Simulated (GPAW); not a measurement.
**Cu3N (Pm-3m): G0W0 with GPAW, start to end**

How does a plane-wave GW calculation on Cu3N (Pm-3m) run from the first input to the gap?

Program: GPAW 26.7.0. Level of theory: PBE and many-body steps on it, plane waves. Results are calculated unless marked as measured.

The database entry behind the starting cell differs from later determinations by our own check (0.1 to 0.3 % short, probably kX units), so it need not match the best structure at ambient conditions.

### Step 1. Starting point

It takes space group Pm-3m (No. 221, cubic). The conventional cell has a = 3.807 Å, b = 3.807 Å, c = 3.807 Å, α = 90.00°, β = 90.00°, γ = 90.00°. Nearest to Cu lie 2 N at 1.90 Å. Nearest to N lie 6 Cu at 1.90 Å. Farther neighbours and most contacts between anions are not listed.

As a file:

```cif
data_structure
_symmetry_space_group_name_H-M 'Pm-3m'
_symmetry_Int_Tables_number 221
_cell_length_a 3.8070
_cell_length_b 3.8070
_cell_length_c 3.8070
_cell_angle_alpha 90.000
_cell_angle_beta 90.000
_cell_angle_gamma 90.000
_cell_volume 55.18
loop_
_atom_site_label
_atom_site_type_symbol
_atom_site_symmetry_multiplicity
_atom_site_Wyckoff_symbol
_atom_site_fract_x
_atom_site_fract_y
_atom_site_fract_z
_atom_site_occupancy
Cu1 Cu 3 d 0.50000 0.00000 0.00000 1
N1 N 1 a 0.00000 0.00000 0.00000 1
```

The cell and positions come from the Crystallography Open Database and are kept as given unless a step says otherwise.

### Step 2. Ground state

This step: GPAW 26.7.0; DFT, PBE, plane waves, PAW.

The ground-state density comes first.

run.py

```python
import json
import numpy as np
from gpaw.mpi import world
from ase import Atoms
from gpaw import GPAW, PW, FermiDirac

atoms = Atoms(['Cu', 'Cu', 'Cu', 'N'],
    cell=[[3.8070000000, 0.0000000000, 0.0000000000],
      [0.0000000000, 3.8070000000, 0.0000000000],
      [0.0000000000, 0.0000000000, 3.8070000000]],
    scaled_positions=[[0.5000000000, 0.0000000000, 0.0000000000],
      [0.0000000000, 0.5000000000, 0.0000000000],
      [0.0000000000, 0.0000000000, 0.5000000000],
      [0.0000000000, 0.0000000000, 0.0000000000]],
    pbc=(True, True, True))
calc = GPAW(mode=PW(600),
    xc='PBE',
    kpts={'size': (6, 6, 6), 'gamma': True},
    occupations=FermiDirac(0.001),
    nbands=-8,
    convergence={'density': 1e-6, 'bands': -3},
    maxiter=100,
    txt='gs.txt')
atoms.calc = calc
res = {'energy': atoms.get_potential_energy()}
kpts = calc.get_ibz_k_points()
res['kpts'] = kpts
res['eigenvalues'] = [calc.get_eigenvalues(kpt=k) for k in range(len(kpts))]
res['n_electrons'] = calc.get_number_of_electrons()
calc.write('gs.gpw')

if world.rank == 0:
    with open('result.json', 'w') as f:
        json.dump(res, f, default=lambda x: x.tolist())
```

Started as:

```bash
$ mpirun -n 8 gpaw python run.py
```

Numbers of over 12 decimals in the logs are rounded to 6 here.

Output:

```text
__  _  _
 | _ |_)|_||  |
 |__||  | ||/\| - 26.7.0

Input parameters:
  mode=PW(ecut=600.0),
  convergence={'density': 1e-06, 'bands': -3},
  kpts=MonkhorstPack(size=(6, 6, 6), gamma=True),
  maxiter=100,
  nbands=-8,
  occupations=Occupations(name='fermi-dirac', width=0.001, fixmagmom=False),
  xc=XC(name='PBE')
  [... matrices ...]
Diagonalizing LCAO Hamiltonian
Converting LCAO to pw mode
   .--------.
  /|        |
 * |        |
 | |        |
 | |        |
 Cu.--------.
 |Cu       /
 N---Cu---*

Atoms  # Å, Bohr magnetons
|   | symbol |        x |        y |        z |    initial magnetic moments |
| 0 |     Cu | 1.903500 | 0.000000 | 0.000000 | ( 0.0000,  0.0000,  0.0000) |
| 1 |     Cu | 0.000000 | 1.903500 | 0.000000 | ( 0.0000,  0.0000,  0.0000) |
| 2 |     Cu | 0.000000 | 0.000000 | 1.903500 | ( 0.0000,  0.0000,  0.0000) |
| 3 |      N | 0.000000 | 0.000000 | 0.000000 | ( 0.0000,  0.0000,  0.0000) |

Unit cell  # Å
| periodic |        x |        y |        z |  lengths |    angles |
|      yes | 3.807000 | 0.000000 | 0.000000 | 3.807000 | 90.000000 |
|      yes | 0.000000 | 3.807000 | 0.000000 | 3.807000 | 90.000000 |
|      yes | 0.000000 | 0.000000 | 3.807000 | 3.807000 | 90.000000 |

Number of symmetries: 48
Symmetry operations  # r_c * U_cc + t_c -> r_c
|    | kind |            matrix            |
|  0 |  E   |  1, 0, 0,  0, 1, 0,  0, 0, 1 |
|  1 |  σ   |  1, 0, 0,  0, 1, 0,  0, 0,-1 |
|  2 |  σ   |  1, 0, 0,  0, 0, 1,  0, 1, 0 |
|  3 |  C4  |  1, 0, 0,  0, 0, 1,  0,-1, 0 |
|  4 |  C4  |  1, 0, 0,  0, 0,-1,  0, 1, 0 |
|  5 |  σ   |  1, 0, 0,  0, 0,-1,  0,-1, 0 |
|  6 |  σ   |  1, 0, 0,  0,-1, 0,  0, 0, 1 |
|  7 |  C2  |  1, 0, 0,  0,-1, 0,  0, 0,-1 |
|  8 |  σ   |  0, 1, 0,  1, 0, 0,  0, 0, 1 |
|  9 |  C2  |  0, 1, 0,  1, 0, 0,  0, 0,-1 |
| 10 |  C3  |  0, 1, 0,  0, 0, 1,  1, 0, 0 |
| 11 |  S6  |  0, 1, 0,  0, 0, 1, -1, 0, 0 |
| 12 |  S6  |  0, 1, 0,  0, 0,-1,  1, 0, 0 |
| 13 |  C3  |  0, 1, 0,  0, 0,-1, -1, 0, 0 |
| 14 |  C4  |  0, 1, 0, -1, 0, 0,  0, 0, 1 |
| 15 |  S4  |  0, 1, 0, -1, 0, 0,  0, 0,-1 |
| 16 |  C3  |  0, 0, 1,  1, 0, 0,  0, 1, 0 |
| 17 |  S6  |  0, 0, 1,  1, 0, 0,  0,-1, 0 |
| 18 |  σ   |  0, 0, 1,  0, 1, 0,  1, 0, 0 |
| 19 |  C4  |  0, 0, 1,  0, 1, 0, -1, 0, 0 |
| 20 |  C2  |  0, 0, 1,  0,-1, 0,  1, 0, 0 |
| 21 |  S4  |  0, 0, 1,  0,-1, 0, -1, 0, 0 |
| 22 |  S6  |  0, 0, 1, -1, 0, 0,  0, 1, 0 |
| 23 |  C3  |  0, 0, 1, -1, 0, 0,  0,-1, 0 |
| 24 |  S6  |  0, 0,-1,  1, 0, 0,  0, 1, 0 |
| 25 |  C3  |  0, 0,-1,  1, 0, 0,  0,-1, 0 |
| 26 |  C4  |  0, 0,-1,  0, 1, 0,  1, 0, 0 |
| 27 |  σ   |  0, 0,-1,  0, 1, 0, -1, 0, 0 |
| 28 |  S4  |  0, 0,-1,  0,-1, 0,  1, 0, 0 |
| 29 |  C2  |  0, 0,-1,  0,-1, 0, -1, 0, 0 |
| 30 |  C3  |  0, 0,-1, -1, 0, 0,  0, 1, 0 |
| 31 |  S6  |  0, 0,-1, -1, 0, 0,  0,-1, 0 |
| 32 |  C4  |  0,-1, 0,  1, 0, 0,  0, 0, 1 |
| 33 |  S4  |  0,-1, 0,  1, 0, 0,  0, 0,-1 |
| 34 |  S6  |  0,-1, 0,  0, 0, 1,  1, 0, 0 |
| 35 |  C3  |  0,-1, 0,  0, 0, 1, -1, 0, 0 |
| 36 |  C3  |  0,-1, 0,  0, 0,-1,  1, 0, 0 |
| 37 |  S6  |  0,-1, 0,  0, 0,-1, -1, 0, 0 |
| 38 |  σ   |  0,-1, 0, -1, 0, 0,  0, 0, 1 |
| 39 |  C2  |  0,-1, 0, -1, 0, 0,  0, 0,-1 |
| 40 |  σ   | -1, 0, 0,  0, 1, 0,  0, 0, 1 |
| 41 |  C2  | -1, 0, 0,  0, 1, 0,  0, 0,-1 |
| 42 |  C2  | -1, 0, 0,  0, 0, 1,  0, 1, 0 |
| 43 |  S4  | -1, 0, 0,  0, 0, 1,  0,-1, 0 |
| 44 |  S4  | -1, 0, 0,  0, 0,-1,  0, 1, 0 |
| 45 |  C2  | -1, 0, 0,  0, 0,-1,  0,-1, 0 |
| 46 |  C2  | -1, 0, 0,  0,-1, 0,  0, 0, 1 |
| 47 |  i   | -1, 0, 0,  0,-1, 0,  0, 0,-1 |

BZ-sampling:
  Number of BZ points: 216
  Number of IBZ points: 20

  Monkhorst-Pack size: [6, 6, 6]
  Monkhorst-Pack shift: [0.083333, 0.083333, 0.083333]

K-points  # in reciprocal-cell coordinates
|     |                                coordinates |     weight |
|   0 | (  0.00000000,   0.00000000,   0.00000000) | 0.00462963 |
|   1 | (  0.16666667,   0.00000000,   0.00000000) | 0.02777778 |
|   2 | (  0.16666667,   0.16666667,   0.00000000) | 0.05555556 |
|   3 | (  0.16666667,   0.16666667,   0.16666667) | 0.03703704 |
|   4 | (  0.33333333,   0.00000000,   0.00000000) | 0.02777778 |
|   5 | (  0.33333333,   0.16666667,   0.00000000) | 0.11111111 |
|   6 | (  0.33333333,   0.16666667,   0.16666667) | 0.11111111 |
|   7 | (  0.33333333,   0.33333333,   0.00000000) | 0.05555556 |
|   8 | (  0.33333333,   0.33333333,   0.16666667) | 0.11111111 |
|   9 | (  0.33333333,   0.33333333,   0.33333333) | 0.03703704 |
| ... |                                            |            |
|  19 | (  0.50000000,   0.50000000,   0.50000000) | 0.00462963 |

Plane wave coefficients: 1856
Cutoff: 600.0 eV

Spin-components: 1 (collinear spins)
Bands:           27
Projectors:      23
Spin-degeneracy: 2
Datatype:        complex128

  Storage: CPU
  Wave functions: 15_888_960 bytes (1_986_120 per core)
  Projectors: 14_123_520 bytes (1_765_440 per core)
  [... matrices ...]
Parallelization:
  kpt:    4
  domain: 2
  band:   1

Density:
  Valence electrons: 38.0
  Components: 1
  Grid points: [24 24 24]
  Charge: 0.0  # |e|

Potential:
  Grid points: [24 24 24]

species:
  Cu:
    name:    Copper
    Z:       29.0
    valence: 11
    core:    18
    charge:  0.0  # [|e|]
    compensation charges:
      type: gauss
      rc: 0.33  # [Å]
      lmax: 2
    cutoffs:
      filter: 2.06  # [Å]
      core: 2.43  # [Å]
    projectors
    | kind |    occ | energy [eV] | rcut [Å] |
    |   4s |  1.000 |      -4.609 |    1.164 |
    |   4p |  0.000 |      -0.698 |    1.164 |
    |   3d | 10.000 |      -5.039 |    1.058 |
    |    s |        |      22.603 |    1.164 |
    |    p |        |      26.513 |    1.164 |
    |    d |        |      22.172 |    1.058 |

    Using partial waves for Cu as LCAO basis

  N:
    name:    Nitrogen
    Z:       7.0
    valence: 5
    core:    2
    charge:  0.0  # [|e|]
    compensation charges:
      type: gauss
      rc: 0.18  # [Å]
      lmax: 2
    cutoffs:
      filter: 1.11  # [Å]
      core: 0.96  # [Å]
    projectors
    | kind |    occ | energy [eV] | rcut [Å] |
    |   2s |  2.000 |     -18.583 |    0.603 |
    |   2p |  3.000 |      -7.089 |    0.529 |
    |    s |        |       8.629 |    0.603 |
    |    p |        |      20.123 |    0.529 |
    |    d |        |       0.000 |    0.577 |

    Using partial waves for N as LCAO basis

Reference energy: -136546.077028  # eV

eigensolver:
  PPCG
  Converge bands: -3
  niter=2

density mixing:
  MSR1-Mixer
  Pratt-step length: 0.05
  Maximum mixing coefficient: 0.75
  Old densities: 10
  SVD Regularization: 0.005
  Good broyden scale: 1.0
  Trust region scale: 1.0
  Backstep threshold: 4.0
  History deletion threshold: 6.0
  Fourier metric: weight=20.0, sigma=0.015

occupation numbers:
  Fermi-Dirac:
    width: 0.0010  # eV

poisson solver:
  ecut: 4800.0  # eV

xc functional:
  name: PBE with 2 nearest neighbor stencil

Initialization done in: 2.517 s

convergence criteria:
- Maximum integral of absolute [dens]ity change: 1e-06 electrons / valence electron
- Maximum [total energy] change in last 3 cyles: 0.0005 eV / valence electron
- Maximum integral of absolute [eigenst]ate change: 4e-08 eV^2 / valence electron
maximum number of iterations: 100

SCF iterations
|iter     |     time |      energy | eigst |  dens |
|iter:   1|  |  -22.515483 | +0.55 |       |
|iter:   2|  |  -20.636700 | -1.32 | -0.91 |
|iter:   3|  |  -18.093261 | -0.78 | -1.05 |
|iter:   4|  |  -18.017805 | -2.25 | -1.66 |
|iter:   5|  |  -17.982481 | -2.75 | -1.86 |
|iter:   6|  |  -17.981038 | -4.05 | -2.63 |
|iter:   7|  |  -17.981053c| -5.36 | -3.24 |
|iter:   8|  |  -17.981067c| -5.65 | -3.59 |
|iter:   9|  |  -17.981067c| -7.48c| -4.35 |
|iter:  10|  |  -17.981067c| -8.03c| -4.72 |
|iter:  11|  |  -17.981067c| -9.13c| -5.79 |
|iter:  12|  |  -17.981067c| -9.58c| -6.11c|

Converged in 12 steps
SCF loop duration: 3.808 s (0.317 s/step)
Energy contributions relative to reference atoms: (reference = -136546.077028)
  [... matrices ...]
Energy contributions:
  Kinetic:         -16.030945
  Coulomb:           9.392252
  Zero:              0.124620
  External:          0.000000
  Xc:              -11.466993
  Entropy:          -0.000000
  Spinorbit:         0.000000
  ----------------------------
  Free energy:     -17.981067
  Extrapolated:    -17.981067

dipole moment: (-25.932685, -25.932685, -25.932685)  # |e|*Ang

Fermi level: 5.691
Eigenvalues  # (at kpt = [0.000, 0.000, 0.000])
| band index |      eig [eV] | occ [0-2] |
|          0 |       -11.336 |     2.000 |
|        ... |               |           |
|         11 |         2.998 |     2.000 |
|         12 |         3.183 |     2.000 |
|         13 |         3.183 |     2.000 |
|         14 |         3.183 |     2.000 |
|         15 |         3.715 |     2.000 |
|         16 |         3.715 |     2.000 |
|         17 |         3.715 |     2.000 |
|         18 |         3.758 |     2.000 |
|         19 |         6.565 |     0.000 |
|         20 |        10.857 |     0.000 |
|         21 |        10.857 |     0.000 |
|         22 |        12.158 |     0.000 |
|         23 |        12.158 |     0.000 |
|         24 |        12.158 |     0.000 |
|         25 |        17.822 |     0.000 |
|         26 |        17.822 |     0.000 |

Gap: 0.170 eV
Transition (v -> c):
  (s=0, k=19, n=18, [0.50, 0.50, 0.50]) -> (s=0, k=16, n=19, [0.50, 0.50, 0.00])
Direct/indirect transitions are different
Direct gap: 0.715 eV
Transition at: (s=0, k=18, n=18, [0.50, 0.50, 0.33])
# Writing to gs.gpw (mode='')
  [... matrices ...]
```

The job ended after 8.5 s (8 MPI ranks of Intel Xeon 6975P-C (Granite Rapids), shared host; peak memory 1.3 GiB).

This step gave:

- total energy: -17.98 eV
- gap: 0.1697 eV
- k of the valence top: 0.5, 0.5, 0.5
- k of the conduction bottom: 0.5, 0.5, 0
- least direct gap: 0.7155 eV

The gap is indirect, with the least direct gap 0.55 eV higher.

### Step 3. Bands along the symmetry lines

Levels along a band path, at the cheap level, show where the edges lie and whether the meshes to come will hold them.

run.py

```python
import json
import numpy as np
from gpaw.mpi import world
from gpaw import GPAW

path = [[0.000000, 0.000000, 0.000000],
    [0.000000, 0.062500, 0.000000],
    [0.000000, 0.125000, 0.000000],
    [0.000000, 0.187500, 0.000000],
    [0.000000, 0.250000, 0.000000],
    [0.000000, 0.312500, 0.000000],
    [0.000000, 0.375000, 0.000000],
    [0.000000, 0.437500, 0.000000],
    [0.000000, 0.500000, 0.000000],
    [0.062500, 0.500000, 0.000000],
    [0.125000, 0.500000, 0.000000],
    [0.187500, 0.500000, 0.000000],
    [0.250000, 0.500000, 0.000000],
    [0.312500, 0.500000, 0.000000],
    [0.375000, 0.500000, 0.000000],
    [0.437500, 0.500000, 0.000000],
    [0.500000, 0.500000, 0.000000],
    [0.437500, 0.437500, 0.000000],
    [0.375000, 0.375000, 0.000000],
    [0.312500, 0.312500, 0.000000],
    [0.250000, 0.250000, 0.000000],
    [0.187500, 0.187500, 0.000000],
    [0.125000, 0.125000, 0.000000],
    [0.062500, 0.062500, 0.000000],
    [0.000000, 0.000000, 0.000000],
    [0.062500, 0.062500, 0.062500],
    [0.125000, 0.125000, 0.125000],
    [0.187500, 0.187500, 0.187500],
    [0.250000, 0.250000, 0.250000],
    [0.312500, 0.312500, 0.312500],
    [0.375000, 0.375000, 0.375000],
    [0.437500, 0.437500, 0.437500],
    [0.500000, 0.500000, 0.500000],
    [0.437500, 0.500000, 0.437500],
    [0.375000, 0.500000, 0.375000],
    [0.312500, 0.500000, 0.312500],
    [0.250000, 0.500000, 0.250000],
    [0.187500, 0.500000, 0.187500],
    [0.125000, 0.500000, 0.125000],
    [0.062500, 0.500000, 0.062500],
    [0.000000, 0.500000, 0.000000],
    [0.500000, 0.500000, 0.500000],
    [0.500000, 0.500000, 0.437500],
    [0.500000, 0.500000, 0.375000],
    [0.500000, 0.500000, 0.312500],
    [0.500000, 0.500000, 0.250000],
    [0.500000, 0.500000, 0.187500],
    [0.500000, 0.500000, 0.125000],
    [0.500000, 0.500000, 0.062500],
    [0.500000, 0.500000, 0.000000]]
calc = GPAW('gs.gpw').fixed_density(kpts=path,
    symmetry='off',
    nbands=29,
    convergence={'bands': 25},
    txt='bands.txt')
res = {}
kpts = calc.get_ibz_k_points()
res['kpts'] = kpts
res['eigenvalues'] = [calc.get_eigenvalues(kpt=k) for k in range(len(kpts))]
res['n_electrons'] = calc.get_number_of_electrons()

if world.rank == 0:
    with open('result.json', 'w') as f:
        json.dump(res, f, default=lambda x: x.tolist())
```

Started as:

```bash
$ mpirun -n 8 gpaw python run.py
```

Output:

```text
Diagonalizing LCAO Hamiltonian
Converting LCAO to pw mode
convergence criteria:
- Maximum integral of absolute [eigenst]ate change: 4e-08 eV^2 / valence electron
maximum number of iterations: 100

SCF iterations
|iter     |     time |      energy | eigst |  dens |
|iter:   1|  |             | +0.38 |       |
|iter:   2|  |             | -0.49 |       |
|iter:   3|  |             | -1.12 |       |
|iter:   4|  |             | -3.84 |       |
|iter:   5|  |             | -5.10 |       |
|iter:   6|  |             | -6.14 |       |
|iter:   7|  |             | -7.10 |       |
|iter:   8|  |             | -7.97c|       |
SCF steps: 8
  __  _  _
 | _ |_)|_||  |
 |__||  | ||/\| - 26.7.0

Input parameters:
  mode=PW(ecut=600.0),
  convergence={'bands': 25},
  gpts=array([24, 24, 24]),
  kpts=KPoints(kpts=array([[0.    , 0.    , 0.    ],
         [0.    , 0.0625, 0.    ],
         [0.    , 0.125 , 0.    ],
         [0.    , 0.1875, 0.    ],
         [0.    , 0.25  , 0.    ],
         [0.    , 0.3125, 0.    ],
         [0.    , 0.375 , 0.    ],
         [0.    , 0.4375, 0.    ],
[...]
[0.0625, 0.5   , 0.    ],
[...]
[0.1875, 0.5   , 0.    ],
[...]
[0.3125, 0.5   , 0.    ],
[...]
[0.4375, 0.5   , 0.    ],
[...]
[0.4375, 0.4375, 0.    ],
[...]
[0.3125, 0.3125, 0.    ],
[...]
[0.1875, 0.1875, 0.    ],
[...]
[0.0625, 0.0625, 0.    ],
[...]
[0.0625, 0.0625, 0.0625],
[...]
[0.1875, 0.1875, 0.1875],
[...]
[0.3125, 0.3125, 0.3125],
[...]
[0.4375, 0.4375, 0.4375],
[...]
[0.4375, 0.5   , 0.4375],
[...]
[0.3125, 0.5   , 0.3125],
[...]
[0.1875, 0.5   , 0.1875],
[...]
[0.0625, 0.5   , 0.0625],
[...]
[0.5   , 0.5   , 0.4375],
[...]
[0.5   , 0.5   , 0.3125],
         [0.5   , 0.5   , 0.25  ],
         [0.5   , 0.5   , 0.1875],
         [0.5   , 0.5   , 0.125 ],
         [0.5   , 0.5   , 0.0625],
         [0.5   , 0.5   , 0.    ]])),
  maxiter=100,
  nbands=29,
  occupations=Occupations(name='fermi-dirac', width=0.001, fixmagmom=False),
  parallel={},
  symmetry=Symmetry(point_group=False, time_reversal=False),
  xc=XC(name='PBE')
```

Wall time 9 s (8 MPI ranks); peak memory 1.5 GiB; 68 s of CPU time.

This step gave:

| Item | Value |
| --- | --- |
| gap | 0.1697 eV |
| k of the valence top | 0.5, 0.5, 0.5 |
| k of the conduction bottom | 0.5, 0.5, 0 |
| least direct gap | 0.7034 eV |

The gap is 0.170 eV, as in the run before at this level.

Electronic bands along the path, in eV, zero at the top of the highest filled band:

```tsv
point	band 16	band 17	band 18	band 19	band 20	band 21	band 22	band 23
Γ	-1.84	-1.84	-1.84	-1.79	1.01	5.31	5.31	6.61
halfway	-1.94	-1.84	-1.66	-1.66	1.51	3.76	5.70	6.88
X	-2.19	-1.84	-1.42	-1.42	1.58	3.35	6.80	7.21
halfway	-2.16	-2.07	-1.18	-1.01	2.24	2.66	4.88	5.86
M	-2.15	-1.08	-1.08	-0.69	0.17	3.57	4.85	4.85
halfway	-2.06	-2.04	-1.30	-1.23	2.17	3.35	4.43	7.12
Γ	-1.84	-1.84	-1.84	-1.79	1.01	5.31	5.31	6.61
halfway	-2.27	-1.85	-0.90	-0.90	2.55	3.85	3.85	4.91
R	-1.88	0.00	0.00	0.00	0.78	0.78	0.78	6.15
halfway	-1.96	-1.95	-1.24	-0.40	2.46	2.85	3.37	5.89
X	-2.19	-1.84	-1.42	-1.42	1.58	3.35	6.80	7.21
jump to R	-1.88	0.00	0.00	0.00	0.78	0.78	0.78	6.15
halfway	-2.05	-0.92	-0.92	-0.28	0.42	3.06	3.06	5.48
M	-2.15	-1.08	-1.08	-0.69	0.17	3.57	4.85	4.85
```

### Step 4. Empty states on the mesh, 4×4×4 mesh, 300 bands

The sums over transitions need many empty states on a uniform mesh; this step solves for them.

run.py

```python
import json
import numpy as np
from gpaw.mpi import world
from gpaw import GPAW

calc = GPAW('gs.gpw').fixed_density(kpts={'size': (4, 4, 4), 'gamma': True},
    parallel={'domain': 1, 'band': 1},
    txt='nscf.txt')
calc.diagonalize_full_hamiltonian(nbands=300)
calc.write('full.gpw', mode='all')
res = {}
kpts = calc.get_ibz_k_points()
res['kpts'] = kpts
res['eigenvalues'] = [calc.get_eigenvalues(kpt=k) for k in range(len(kpts))]
res['n_electrons'] = calc.get_number_of_electrons()

if world.rank == 0:
    with open('result.json', 'w') as f:
        json.dump(res, f, default=lambda x: x.tolist())
```

Started as:

```bash
$ mpirun -n 8 gpaw python run.py
```

Output:

```text
Diagonalizing LCAO Hamiltonian
Converting LCAO to pw mode
convergence criteria:
- Maximum integral of absolute [eigenst]ate change: 4e-08 eV^2 / valence electron
maximum number of iterations: 100

SCF iterations
|iter     |     time |      energy | eigst |  dens |
|iter:   1|  |             | +0.15 |       |
|iter:   2|  |             | -1.33 |       |
|iter:   3|  |             | -3.15 |       |
|iter:   4|  |             | -4.32 |       |
|iter:   5|  |             | -5.54 |       |
|iter:   6|  |             | -6.57 |       |
|iter:   7|  |             | -7.47c|       |
SCF steps: 7
  __  _  _
 | _ |_)|_||  |
 |__||  | ||/\| - 26.7.0

Input parameters:
  mode=PW(ecut=600.0),
  convergence={'density': 1e-06, 'bands': -3},
  gpts=array([24, 24, 24]),
  kpts=MonkhorstPack(size=(4, 4, 4), gamma=True),
  maxiter=100,
  nbands=27,
  occupations=Occupations(name='fermi-dirac', width=0.001, fixmagmom=False),
  parallel={'domain': 1, 'band': 1},
  xc=XC(name='PBE')
Matrix size: 1839x1839
# Writing to full.gpw (mode='all')
  [... matrices ...]

timing:  # [seconds]
  Total: 12.024  # ━━━━━━━━━━━━━━━━━━━━━━━━━━━━━━━━━━━━━━━━━━━━━━━━━━━━━━━━━━
```

It took 19 s on 8 MPI ranks; peak memory 3.1 GiB.

This step gave:

```yaml
gap: 0.1697 eV
k_of_the_valence_top: 0.5, 0.5, 0.5
k_of_the_conduction_bottom: 0.5, 0.5, 0
least_direct_gap: 0.7034 eV
k_points_computed: 10
lowest_point_of_the_top_converged_band_above_the_valence_top: 160.3679 eV
```

On this mesh the gap is 0.170 eV.

[end of part 1 of 2]

[Paths, hosts, dates, memory and timing lines, banners, echoed tables and standing remarks are left out of the program output.]

[Logs are printed without paths, hosts, clocks, repeated set-up lines and the standing remarks that a program may print on its own settings, such as how far it seeks lower states.]

[Runs of the session that timed out or met a known fault of the program may be left out.]

[Hosts, paths, dates, database ids (printed as entryN), source tags and the programs' standing remarks are cut or masked in the printed files.]
